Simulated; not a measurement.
**V_Ca (−1) in a 54-atom cell of CaO (Fm-3m)**

Aim: the structure, spin and electronic states of V_Ca in CaO (Fm-3m) with charge −1. The model is a cell of 54 host atoms with 1 Ca taken out.

Main program and level: unnamed code; plane-wave PAW DFT, r2SCAN; relaxation and single points of a defect supercell at fixed charge in a uniform background.

**1. Starting point**

The cell holds 53 atoms: 26 Ca and 27 O. Its edges and angles: a = 10.325 Å, b = 10.325 Å, c = 10.325 Å, α = 60.0°, β = 60.0°, γ = 60.0°. It derives from CaO (space group Fm-3m). Nearest the centre at fractional (0.667, 0.667, 0.333): O28 at 2.43 Å, O32 at 2.43 Å, O44 at 2.43 Å, O34 at 2.43 Å, O50 at 2.43 Å, O46 at 2.43 Å, Ca45 at 3.44 Å, Ca47 at 3.44 Å. The cell carries charge −1.

Known beforehand: the electronic dielectric constant, 3.85, and the static one, 16.67, computed on the host (DFPT, PBEsol, on the r2SCAN cell), and a cell off the functional's own equilibrium shifts the ionic part.

The relaxed host is scaled by +1.5 % along all axes; the dielectric constants are those of the unstrained host.

The cell's shortest repeat is 10.3 Å.

The run is spin-polarised, with the moment locked to 1 μB.

**2. Relaxing the atoms, r2SCAN**

Each atom starts 0.05 Å or so off its site in a random direction: a symmetric start keeps its symmetry, and would miss off-centre moves and Jahn–Teller distortions. Forces are taken at one point at (¼, ¼, ¼). The cell holds 1 electron more than the neutral one, with a uniform background that keeps it neutral on the whole. The electron count is odd, so at least one spin is unpaired; this run locks the moment at 1 μB.

Contents of qm1_M1.relax/input.yaml:

```yaml
crystal:
  lattice:
    - [0.0, 7.30097332, 7.30097332]
    - [7.30097332, 0.0, 7.30097332]
    - [7.30097332, 7.30097332, 0.0]
  atoms:
    - { symbol: Ca, position: [0.0, 0.0, 0.0] }
    - { symbol: O, position: [0.16666667, 0.16666667, 0.16666667] }
    - { symbol: Ca, position: [0.0, 0.0, 0.33333333] }
    - { symbol: O, position: [0.16666667, 0.16666667, 0.5] }
    - { symbol: Ca, position: [0.0, 0.0, 0.66666667] }
    - { symbol: O, position: [0.16666667, 0.16666667, 0.83333333] }
    - { symbol: Ca, position: [0.0, 0.33333333, 0.0] }
    - { symbol: O, position: [0.16666667, 0.5, 0.16666667] }
    - { symbol: Ca, position: [0.0, 0.33333333, 0.33333333] }
    - { symbol: O, position: [0.16666667, 0.5, 0.5] }
    - { symbol: Ca, position: [0.0, 0.33333333, 0.66666667] }
    - { symbol: O, position: [0.16666667, 0.5, 0.83333333] }
    - { symbol: Ca, position: [0.0, 0.66666667, 0.0] }
    - { symbol: O, position: [0.16666667, 0.83333333, 0.16666667] }
    - { symbol: Ca, position: [0.0, 0.66666667, 0.33333333] }
    - { symbol: O, position: [0.16666667, 0.83333333, 0.5] }
    - { symbol: Ca, position: [0.0, 0.66666667, 0.66666667] }
    - { symbol: O, position: [0.16666667, 0.83333333, 0.83333333] }
    - { symbol: Ca, position: [0.33333333, 0.0, 0.0] }
    - { symbol: O, position: [0.5, 0.16666667, 0.16666667] }
    - { symbol: Ca, position: [0.33333333, 0.0, 0.33333333] }
    - { symbol: O, position: [0.5, 0.16666667, 0.5] }
    - { symbol: Ca, position: [0.33333333, 0.0, 0.66666667] }
    - { symbol: O, position: [0.5, 0.16666667, 0.83333333] }
    - { symbol: Ca, position: [0.33333333, 0.33333333, 0.0] }
    - { symbol: O, position: [0.5, 0.5, 0.16666667] }
    - { symbol: Ca, position: [0.33333333, 0.33333333, 0.33333333] }
    - { symbol: O, position: [0.5, 0.5, 0.5] }
    - { symbol: Ca, position: [0.33333333, 0.33333333, 0.66666667] }
    - { symbol: O, position: [0.5, 0.5, 0.83333333] }
    - { symbol: Ca, position: [0.33333333, 0.66666667, 0.0] }
    - { symbol: O, position: [0.5, 0.83333333, 0.16666667] }
    - { symbol: Ca, position: [0.33333333, 0.66666667, 0.33333333] }
    - { symbol: O, position: [0.5, 0.83333333, 0.5] }
    - { symbol: Ca, position: [0.33333333, 0.66666667, 0.66666667] }
    - { symbol: O, position: [0.5, 0.83333333, 0.83333333] }
    - { symbol: Ca, position: [0.66666667, 0.0, 0.0] }
    - { symbol: O, position: [0.83333333, 0.16666667, 0.16666667] }
    - { symbol: Ca, position: [0.66666667, 0.0, 0.33333333] }
    - { symbol: O, position: [0.83333333, 0.16666667, 0.5] }
    - { symbol: Ca, position: [0.66666667, 0.0, 0.66666667] }
    - { symbol: O, position: [0.83333333, 0.16666667, 0.83333333] }
    - { symbol: Ca, position: [0.66666667, 0.33333333, 0.0] }
    - { symbol: O, position: [0.83333333, 0.5, 0.16666667] }
    - { symbol: Ca, position: [0.66666667, 0.33333333, 0.33333333] }
    - { symbol: O, position: [0.83333333, 0.5, 0.5] }
    - { symbol: Ca, position: [0.66666667, 0.33333333, 0.66666667] }
    - { symbol: O, position: [0.83333333, 0.5, 0.83333333] }
    - { symbol: Ca, position: [0.66666667, 0.66666667, 0.0] }
    - { symbol: O, position: [0.83333333, 0.83333333, 0.16666667] }
    - { symbol: O, position: [0.83333333, 0.83333333, 0.5] }
    - { symbol: Ca, position: [0.66666667, 0.66666667, 0.66666667] }
    - { symbol: O, position: [0.83333333, 0.83333333, 0.83333333] }
  host:
    repeats: [3, 3, 3]
    atoms:
      - { symbol: Ca, position: [0.0, 0.0, 0.0] }
      - { symbol: O, position: [0.5, 0.5, 0.5] }
total_charge: -1
basis:
  ecutwfc: 500
  xc_grid: 2
hamiltonian:
  xc: r2scan
  pseudopotentials: { kind: paw, paw: { folder: soft_1 } }
kpoints:
  mp_grid: { grid: [1, 1, 1], shift: [0.25, 0.25, 0.25] }
magnetization:
  spin_polarized: true
  initial_magnetization: 1
  spin_locking: { lock_magnetization: hard }
scf:
  occupations: { method: fixed }
  max_iter: 80
output:
  forces: true
  charged_corrections:
    epsilon: 3.85
    static_epsilon: 16.67
    defect_position: [0.666667, 0.666667, 0.333333]
relax:
  f_tol: 0.02
  max_steps: 80
  random_displacement: { amplitude: 0.05, seed: 1118 }
checkpoint:
  write: "../qm1_M1.relax.run"
  compress: false
  write_wavefunctions: true
  write_every: 100000
```

Launch:

```
$ dft run input.yaml --threads 4 --pin off --max-ram 15073MiB --backend cpu --events-out ev --progress --plain --runs-dir out
```

Numbers of over 12 decimals in the logs are rounded to 6 here.

The log of the run:

```text
[... repeated set-up lines and file paths are left out, and long positions are rounded to six places ...]
Warning: This run holds its total moment fixed (magnetization.spin_locking.lock_magnetization: hard) and mixes its density by anderson or broyden (scf.mixing.algorithm, typed or taken by auto). [...]
Engine: dft, aarch64-unknown-linux-gnu
Pseudopotentials: kind: paw
Pseudopotential: Ca, paw, valence charge 10, recommended cutoff 500 eV (meta_gga), soft_1/Ca.paw
Pseudopotential: O, paw, valence charge 6, recommended cutoff 500 eV (meta_gga), soft_1/O.paw
Functional definition: r2SCAN
  parameter k0 = 0.174
  parameter k1 = 0.065
  parameter a1 = 4.9479
  exchange = r2scan_x(k0 = k0, k1 = k1, a1 = a1)
  correlation = r2scan_c
Crystal: 53 atoms, lattice volume = 778.345 Å³
Basis set: ecut = 500 eV, 19795 PW (Γ), exchange–correlation on 160×160×160 points (8 copies of the dense FFT grid, shifted against one another)
Bands: 265, of which v1, the nominal top of the filled ones, is band 212 counted from 1 (211 counted from 0)
Symmetry: 1 space group operations
k-points: 1
Non-local potential: Ca, projectors of the file, l = 0: 3, l = 1: 2, l = 2: 2
Non-local potential: O, projectors of the file, l = 0: 2, l = 1: 2, l = 2: 1
PAW form: soft (Blöchl's): semilocal exchange-correlation on the pseudo side does not see the compensation charge
PAW frozen core: Ca, regenerated for the run's functional (the file was generated under x = pbe(κ = 0.804, μ = 0.219515), c = pbe(β = 0.066725))
PAW frozen core: O, regenerated for the run's functional (the file was generated under x = pbe(κ = 0.804, μ = 0.219515), c = pbe(β = 0.066725))
PAW one-centre angular grid: Ca, 302 points (default); XC on 160 Gauss nodes
PAW one-centre angular grid: O, 302 points (default); XC on 160 Gauss nodes
Initial density: superposition of atomic densities (chi_scale 0.1, normalization cell, long waves kept (reshape's long-wave potential 0.25 eV rms))
Starting moments: Σ|m| = 1 μB on 53 of 53 sites
Initial wavefunctions: pseudopotential atomic-orbital guess
Functional: x = r2scan, c = r2scan; τ floored in thin density (d = 2e-4 eV/Å³)
SCF iter   1: F=—  HF=-62807.404448 eV  |F-HF|=—  |Δ(HF+E_count)|=         —  Δρ=4.86e-2 (↑4.50e-2 ↓4.86e-2)  dr2=6.33e1  dr2_τ=3.37e-1  dr2_m=2.39e-1  M=1.000 μB ∫|m|=1.085 μB  β_m=1.20  ethr=3.10e-3  ⟨swp⟩=5.0  Hψ=1624  notcnv=0  defer=106
preconditioner: auto → Resta (q_TF=auto, 2.465 Å⁻¹)  ε∞=3.0  [insulator: Δε(μ)=0.186 eV  Ē_g=18.004 eV  n_scr=180 (ndim 8)  ℏωp=25.6 eV  f_vac=0.002  ε∞_Penn≈3.0]
spin=Collinear: Resta preconditioning applied to the charge; magnetization (m = ρ↑ − ρ↓) channel mixes plain (no charge-response kernel on spin).
SCF iter   2: F=—  HF=-62799.681612 eV  |F-HF|=—  |Δ(HF+E_count)|=    7.72e0  Δρ=1.95e-2 (↑1.80e-2 ↓1.95e-2)  dr2=1.17e1  dr2_τ=2.70e-1  dr2_m=1.18e-1  M=1.000 μB ∫|m|=1.193 μB  β_m=1.20  ethr=3.10e-3  ⟨swp⟩=8.0  Hψ=808  notcnv=0  defer=106  κ⁻¹=1.0e0(r=1)
SCF iter   3: F=—  HF=-62799.367305 eV  |F-HF|=—  |Δ(HF+E_count)|=   3.14e-1  Δρ=1.19e-2 (↑1.19e-2 ↓1.18e-2)  dr2=5.04e0  dr2_τ=5.29e-2  dr2_m=1.86e-2  M=1.000 μB ∫|m|=1.188 μB  β_m=1.20  ethr=2.76e-3  ⟨swp⟩=2.5  Hψ=817  notcnv=0  defer=100  κ⁻¹=5.4e-2(r=2)
SCF iter   4: F=—  HF=-62800.531246 eV  |F-HF|=—  |Δ(HF+E_count)|=    1.16e0  Δρ=1.57e-2 (↑6.61e-3 ↓1.57e-2)  dr2=4.33e0  dr2_τ=5.06e-2  dr2_m=3.16e-1  M=1.000 μB ∫|m|=1.269 μB  β_m=1.20  ethr=1.19e-3  ⟨swp⟩=2.0  Hψ=638  notcnv=0  defer=100  κ⁻¹=1.8e-2(r=3)
SCF iter   5: F=—  HF=-62800.480928 eV  |F-HF|=—  |Δ(HF+E_count)|=   5.03e-2  Δρ=1.14e-2 (↑6.40e-3 ↓1.14e-2)  dr2=2.91e0  dr2_τ=2.69e-2  dr2_m=1.17e-1  M=1.000 μB ∫|m|=1.239 μB  β_m=1.20  ethr=1.02e-3  ⟨swp⟩=1.5  Hψ=435  notcnv=0  defer=100  κ⁻¹=2.8e-3(r=4)
SCF iter   6: F=—  HF=-62800.972174 eV  |F-HF|=—  |Δ(HF+E_count)|=   4.91e-1  Δρ=1.92e-2 (↑3.84e-3 ↓1.92e-2)  dr2=4.37e0  dr2_τ=8.14e-2  dr2_m=6.39e-1  M=1.000 μB ∫|m|=1.320 μB  β_m=1.20  ethr=6.89e-4  ⟨swp⟩=2.5  Hψ=763  notcnv=0  defer=101  κ⁻¹=1.4e-3(r=5)
SCF iter   7: F=—  HF=-62800.878322 eV  |F-HF|=—  |Δ(HF+E_count)|=   9.39e-2  Δρ=1.22e-2 (↑2.47e-3 ↓1.22e-2)  dr2=1.85e0  dr2_τ=2.96e-2  dr2_m=2.44e-1  M=1.000 μB ∫|m|=1.265 μB  β_m=1.20  ethr=6.89e-4  ⟨swp⟩=2.0  Hψ=537  notcnv=0  defer=102  κ⁻¹=7.5e-4(r=6)
SCF iter   8: F=—  HF=-62800.850117 eV  |F-HF|=—  |Δ(HF+E_count)|=   2.82e-2  Δρ=1.30e-2 (↑1.87e-3 ↓1.30e-2)  dr2=1.85e0  dr2_τ=3.04e-2  dr2_m=2.95e-1  M=1.000 μB ∫|m|=1.285 μB  β_m=1.20  ethr=4.37e-4  ⟨swp⟩=2.0  Hψ=581  notcnv=0  defer=103  κ⁻¹=4.5e-4(r=7)
SCF iter   9: F=—  HF=-62800.837804 eV  |F-HF|=—  |Δ(HF+E_count)|=   1.23e-2  Δρ=1.04e-2 (↑1.75e-3 ↓1.04e-2)  dr2=1.23e0  dr2_τ=1.90e-2  dr2_m=1.84e-1  M=1.000 μB ∫|m|=1.248 μB  β_m=1.20  ethr=4.37e-4  ⟨swp⟩=1.0  Hψ=434  notcnv=0  defer=98  κ⁻¹=4.4e-4(r=8)
SCF iter  10: F=—  HF=-62800.842199 eV  |F-HF|=—  |Δ(HF+E_count)|=   4.39e-3  Δρ=8.25e-3 (↑1.55e-3 ↓8.25e-3)  dr2=7.94e-1  dr2_τ=1.21e-2  dr2_m=1.14e-1  M=1.000 μB ∫|m|=1.231 μB  β_m=1.20  ethr=2.92e-4  ⟨swp⟩=1.0  Hψ=434  notcnv=0  defer=100  κ⁻¹=3.4e-4(r=8)
SCF iter  11: F=—  HF=-62800.860600 eV  |F-HF|=—  |Δ(HF+E_count)|=   1.84e-2  Δρ=1.10e-2 (↑9.56e-4 ↓1.10e-2)  dr2=1.35e0  dr2_τ=2.10e-2  dr2_m=2.15e-1  M=1.000 μB ∫|m|=1.266 μB  β_m=1.20  ethr=1.88e-4  ⟨swp⟩=2.0  Hψ=523  notcnv=0  defer=103  κ⁻¹=3.3e-4(r=8)
SCF iter  12: F=—  HF=-62800.855514 eV  |F-HF|=—  |Δ(HF+E_count)|=   5.09e-3  Δρ=9.19e-3 (↑8.99e-4 ↓9.19e-3)  dr2=9.37e-1  dr2_τ=1.46e-2  dr2_m=1.48e-1  M=1.000 μB ∫|m|=1.254 μB  β_m=1.20  ethr=1.88e-4  ⟨swp⟩=1.0  Hψ=434  notcnv=0  defer=100  κ⁻¹=2.0e-4(r=8)
SCF iter  13: F=—  HF=-62800.846289 eV  |F-HF|=—  |Δ(HF+E_count)|=   9.23e-3  Δρ=6.48e-3 (↑8.66e-4 ↓6.48e-3)  dr2=4.66e-1  dr2_τ=7.37e-3  dr2_m=7.32e-2  M=1.000 μB ∫|m|=1.240 μB  β_m=1.20  ethr=1.88e-4  ⟨swp⟩=1.0  Hψ=500  notcnv=0  defer=98  κ⁻¹=1.6e-4(r=8)
SCF iter  14: F=—  HF=-62800.843480 eV  |F-HF|=—  |Δ(HF+E_count)|=   2.81e-3  Δρ=3.39e-3 (↑6.00e-4 ↓3.39e-3)  dr2=1.21e-1  dr2_τ=2.23e-3  dr2_m=1.99e-2  M=1.000 μB ∫|m|=1.212 μB  β_m=1.20  ethr=1.10e-4  ⟨swp⟩=2.0  Hψ=523  notcnv=0  defer=103  κ⁻¹=1.7e-4(r=8)
SCF iter  15: F=—  HF=-62800.844197 eV  |F-HF|=—  |Δ(HF+E_count)|=   7.18e-4  Δρ=3.45e-3 (↑3.50e-4 ↓3.45e-3)  dr2=1.34e-1  dr2_τ=2.07e-3  dr2_m=2.10e-2  M=1.000 μB ∫|m|=1.211 μB  β_m=1.20  ethr=2.87e-5  ⟨swp⟩=2.0  Hψ=596  notcnv=0  defer=103  κ⁻¹=1.4e-4(r=8)
SCF iter  16: F=—  HF=-62800.842821 eV  |F-HF|=—  |Δ(HF+E_count)|=   1.38e-3  Δρ=2.82e-3 (↑2.87e-4 ↓2.82e-3)  dr2=8.67e-2  dr2_τ=1.39e-3  dr2_m=1.42e-2  M=1.000 μB ∫|m|=1.210 μB  β_m=1.20  ethr=2.87e-5  ⟨swp⟩=2.0  Hψ=519  notcnv=0  defer=102  κ⁻¹=2.4e-4(r=8)
[...]
SCF iter  10: F=—  HF=-62802.345398 eV  |F-HF|=—  |Δ(HF+E_count)|=   8.31e-6  Δρ=4.11e-5 (↑2.02e-5 ↓4.11e-5)  dr2=1.90e-5  dr2_τ=3.67e-7  dr2_m=2.50e-6  M=1.000 μB ∫|m|=1.247 μB  β_m=1.20  ethr=2.85e-8  ⟨swp⟩=2.0  Hψ=611  notcnv=0  defer=96  κ⁻¹=5.7e-6(r=8)
SCF iter  11: F=—  HF=-62802.346851 eV  |F-HF|=—  |Δ(HF+E_count)|=   1.45e-3  Δρ=2.76e-5 (↑1.10e-5 ↓2.76e-5)  dr2=7.93e-6  dr2_τ=1.51e-7  dr2_m=1.13e-6  M=1.000 μB ∫|m|=1.247 μB  β_m=1.20  ethr=4.49e-9  ⟨swp⟩=2.0  Hψ=620  notcnv=0  defer=96  κ⁻¹=5.5e-6(r=8)
SCF iter  12: F=—  HF=-62802.346852 eV  |F-HF|=—  |Δ(HF+E_count)|=   6.68e-7  Δρ=1.30e-5 (↑5.91e-6 ↓1.30e-5)  dr2=1.88e-6  dr2_τ=4.01e-8  dr2_m=2.73e-7  M=1.000 μB ∫|m|=1.247 μB  β_m=1.20  ethr=1.87e-9  ⟨swp⟩=2.0  Hψ=533  notcnv=0  defer=96  κ⁻¹=1.5e-5(r=8)
SCF iter  13: F=—  HF=-62802.346852 eV  |F-HF|=—  |Δ(HF+E_count)|=   1.03e-7  Δρ=5.97e-6 (↑4.21e-6 ↓5.97e-6)  dr2=4.86e-7  dr2_τ=8.62e-9  dr2_m=3.54e-8  M=1.000 μB ∫|m|=1.247 μB  β_m=1.20  ethr=4.44e-10  ⟨swp⟩=1.5  Hψ=527  notcnv=0  defer=96  κ⁻¹=7.6e-5(r=8)
SCF iter  14: F=—  HF=-62802.346852 eV  |F-HF|=—  |Δ(HF+E_count)|=   1.37e-7  Δρ=4.32e-6 (↑1.79e-6 ↓4.32e-6)  dr2=2.33e-7  dr2_τ=4.49e-9  dr2_m=2.98e-8  M=1.000 μB ∫|m|=1.247 μB  β_m=1.20  ethr=1.15e-10  ⟨swp⟩=2.0  Hψ=618  notcnv=0  defer=96  κ⁻¹=1.7e-5(r=8)
SCF iter  15: F=—  HF=-62802.346852 eV  |F-HF|=—  |Δ(HF+E_count)|=   1.39e-8  Δρ=1.91e-6 (↑1.02e-6 ↓1.91e-6)  dr2=5.24e-8  dr2_τ=8.41e-10  dr2_m=5.26e-9  M=1.000 μB ∫|m|=1.247 μB  β_m=1.20  ethr=2.36e-11  ⟨swp⟩=1.5  Hψ=1250  notcnv=0  κ⁻¹=9.7e-6(r=8)
SCF iter  16: F=-62802.346852 eV  HF=-62802.346852 eV  |F-HF|=4.61e-9  |Δ(HF+E_count)|=   7.31e-9  Δρ=8.35e-7 (↑7.05e-7 ↓8.35e-7)  dr2=1.33e-8  dr2_τ=2.62e-10  dr2_m=3.99e-10  M=1.000 μB ∫|m|=1.247 μB  ethr=1.24e-11  ⟨swp⟩=3.0  Hψ=1084  notcnv=0
SCF 5 converged in 16 iterations: F = -62802.346852 eV  dr2 = 1.33e-8
relax step   5: F+E_penalty+E_count = -62802.34685191 eV  Δ(F+E_penalty+E_count) = -7.024e-3 eV  max|allowed force component| = 1.556e-2 eV/Å  Δτ_max = 0.0128 Å  (16 SCF iters, accepted)
NSCF: frozen V_eff on 1 k-points
the band table was solved once a step of the walk had ended and its energy, with any forces and stress, was formed, with the checks that follow a solve (2504 applications of the Hamiltonian). They found nothing against the state; [...]
iter 1 solved again at ethr=3.13e-12 eV; its pass at ethr=3.10e-3 eV (dr2=1.32e-8 eV) is discarded
SCF iter   1: F=—  HF=-62802.346852 eV  |F-HF|=—  |Δ(HF+E_count)|=         —  Δρ=8.35e-7 (↑7.05e-7 ↓8.35e-7)  dr2=1.33e-8  dr2_τ=2.63e-10  dr2_m=3.98e-10  M=1.000 μB ∫|m|=1.247 μB  β_m=1.20  ethr=3.13e-12  ⟨swp⟩=2.5  Hψ=1706  notcnv=0
SCF iter   2: F=-62802.346852 eV  HF=-62802.346852 eV  |F-HF|=4.48e-9  |Δ(HF+E_count)|=   3.15e-9  Δρ=5.36e-7 (↑5.20e-7 ↓5.36e-7)  dr2=6.03e-9  dr2_τ=1.35e-10  dr2_m=1.33e-10  M=1.000 μB ∫|m|=1.247 μB  ethr=3.13e-12  ⟨swp⟩=2.0  Hψ=909  notcnv=0
SCF 6 converged in 2 iterations: F = -62802.346852 eV  dr2 = 6.03e-9
NSCF: frozen V_eff on 1 k-points
the band table was solved once a step of the walk had ended and its energy, with any forces and stress, was formed, with the checks that follow a solve (1787 applications of the Hamiltonian). They found nothing against the state; [...]
SCF converged after 2 iterations
Stability not checked: this state was not tested for a lower state beside it, because the mixer in use, unlike msr1, does not test its closes by its own steps (another_mixer; see scf.mixing.algorithm and scf.lower_state_search)
Magnetization: 1.0000 μB (212.0000 up, 211.0000 down)
Absolute magnetization: 1.2494 μB (∫|ρ↑−ρ↓|, with the PAW one-centre terms)
Spin contamination: 0.0031 ħ² per cell (⟨S²⟩ above its minimum at these occupations)
Per-site moments (μB) at R_I (Å): [(-0.00112045, 0.926483), (0.033193, 1.001438), (-0.000810541, 1.001093), [... 50 left out ...]
Free energy (F): -62802.346852 eV
Harris-Foulkes:  -62802.346852 eV  (|F-HF|=4.48e-9)
Internal energy: -62802.346852 eV  (E = F + TS)
E sigma→0 (E₀):  -62802.346852 eV
Fermi energy:    6.603594 (↑ 6.518300, ↓ 6.603594) eV
--- Per-component energies (eV) ---
  E_band       = -3327.617952
  E_kinetic    = 11234.007735
  E_local      = -25159.251936  (includes V_loc(G=0)·N_el)
  E_nonlocal   = 3723.481004
  E_hartree    = 8467.410887
  E_xc         = -5270.223592
  E_vxc        = -7508.842398  (∫ρ·V_xc dr)
  E_paw        = -27090.782674  (= ΣΔE_a)
  E_vpaw       = -3016.435956  (= ΣTr[D̂ρ^β])
  E_aug_tail   = 0.006563  (compensation charges beyond the density's cutoff)
  E_vtau       = 464.594023  (kinetic-family band-sum trace: ∫τ·v_τ [+ j·A + Jᵃ·Aᵃ] dr)
  E_ewald      = -28700.395124
  E_core_change = -6.599714  (= ΣΔE_core)
  E_smearing   = -0.000000  (= −TS)
  E_closure    = -0.000000  (closes the sum)
  E_deformation_potential = -17.917883  (in the stress; not in F)
  Σ components = -62802.346852   (vs F -62802.346852, Δ=0.00e0)
--- Forces (eV/Å), atoms counted from 1 ---
  atom   1  Ca    -0.00195101     0.00175885    -0.00916089
  atom   2  O      0.00231756    -0.00072378     0.00507369
  [... 25 atoms left out ...]
  atom  28  O      0.00275287     0.00403836     0.00195635
  [... 3 atoms left out ...]
  atom  32  O      0.00139163     0.00352189    -0.00314943
  atom  33  Ca     0.00591111    -0.00413929    -0.00559865
  atom  34  O      0.00020887     0.00023530    -0.00699645
  atom  35  Ca     0.00718763    -0.01542432    -0.00019786
  [... 8 atoms left out ...]
  atom  44  O     -0.00035857     0.00065279     0.00084345
  atom  45  Ca     0.00192553     0.00672395    -0.00412397
  atom  46  O      0.00229617    -0.00232802    -0.00281412
  atom  47  Ca    -0.01341658     0.00490976    -0.00550938
  [... 2 atoms left out ...]
  atom  50  O     -0.00233086     0.00302858     0.00204613
  [... 3 atoms left out ...]
  max |Σ_I F_I| component: 3.39e-2 eV/Å
--- Charged-cell corrections in eV (Makov–Payne, q = -1.000 e, ε = 16.670) ---
  F (periodic)     = -62802.346852  (uncorrected; the corrections below are reported, never added to it)
  E_corr1          = +0.135613  (monopole, q²α_M/2εL)
  F Makov-Payne    = -62802.211239  (F + E_corr1; no measured alignment; for a localised charge, not one spread in a band: unchecked)
  no potential alignment in this run, which stands beside a crystal: run the host's input off dft write-host-input, and read the two finished runs by dft place-levels (neither reads a slab, a wire or a sheet, whose cell leaves a vacuum)
--- Band table (eV) ---
  k-point 0 ↑: bands = ["-32.7545", "-32.7394", "-32.7216", "-32.7178", [... 257 left out ...] "14.7108", "14.7146", "14.7369", "14.7419"]
  k-point 0 ↓: bands = ["-32.7558", "-32.7405", "-32.7227", "-32.7190", [... 257 left out ...] "14.7132", "14.7165", "14.7492", "14.7506"]
--- Relaxed structure (5 steps of the walk, 4 accepted, 0 SCFs on fresh bases) ---
  F+E_penalty+E_count = -62802.34685191 eV   max|allowed force component| = 1.556e-2 eV/Å
  atoms:
    - { symbol: Ca, position: [-0.000234, 0.000781, -0.000413] }
    - { symbol: O, position: [0.165814, 0.166598, 0.167191] }
    [... 25 atoms left out ...]
    - { symbol: O, position: [0.485489, 0.486426, 0.513822] }
    [... 3 atoms left out ...]
    - { symbol: O, position: [0.485447, 0.846557, 0.153869] }
    - { symbol: Ca, position: [0.338884, 0.666145, 0.334221] }
    - { symbol: O, position: [0.486082, 0.846611, 0.513634] }
    - { symbol: Ca, position: [0.338814, 0.665390, 0.661052] }
    [... 8 atoms left out ...]
    - { symbol: O, position: [0.845938, 0.486311, 0.153898] }
    - { symbol: Ca, position: [0.664969, 0.339169, 0.334740] }
    - { symbol: O, position: [0.846581, 0.486336, 0.513659] }
    - { symbol: Ca, position: [0.665629, 0.339500, 0.660809] }
    [... 2 atoms left out ...]
    - { symbol: O, position: [0.846407, 0.846508, 0.153697] }
    [... 3 atoms left out ...]
```

It took 4.5 min on 4 threads of Arm Neoverse V2, shared host; peak memory 3.3 GiB.

(Continued in part 2 of 2.)

[Logs are printed without paths, hosts, clocks, repeated set-up lines and the standing remarks that a program may print on its own settings, such as how far it seeks lower states.]

[Hosts, paths, dates, database ids (printed as entryN), source tags and the programs' standing remarks are cut or masked in the printed files.]

[A defect's name tells the site on which it was built; relaxed atoms can leave that site.]

[For some hosts the program warned that the k-mesh of the response run may be too coarse for force constants and the static dielectric constant; such warnings are not shown here.]
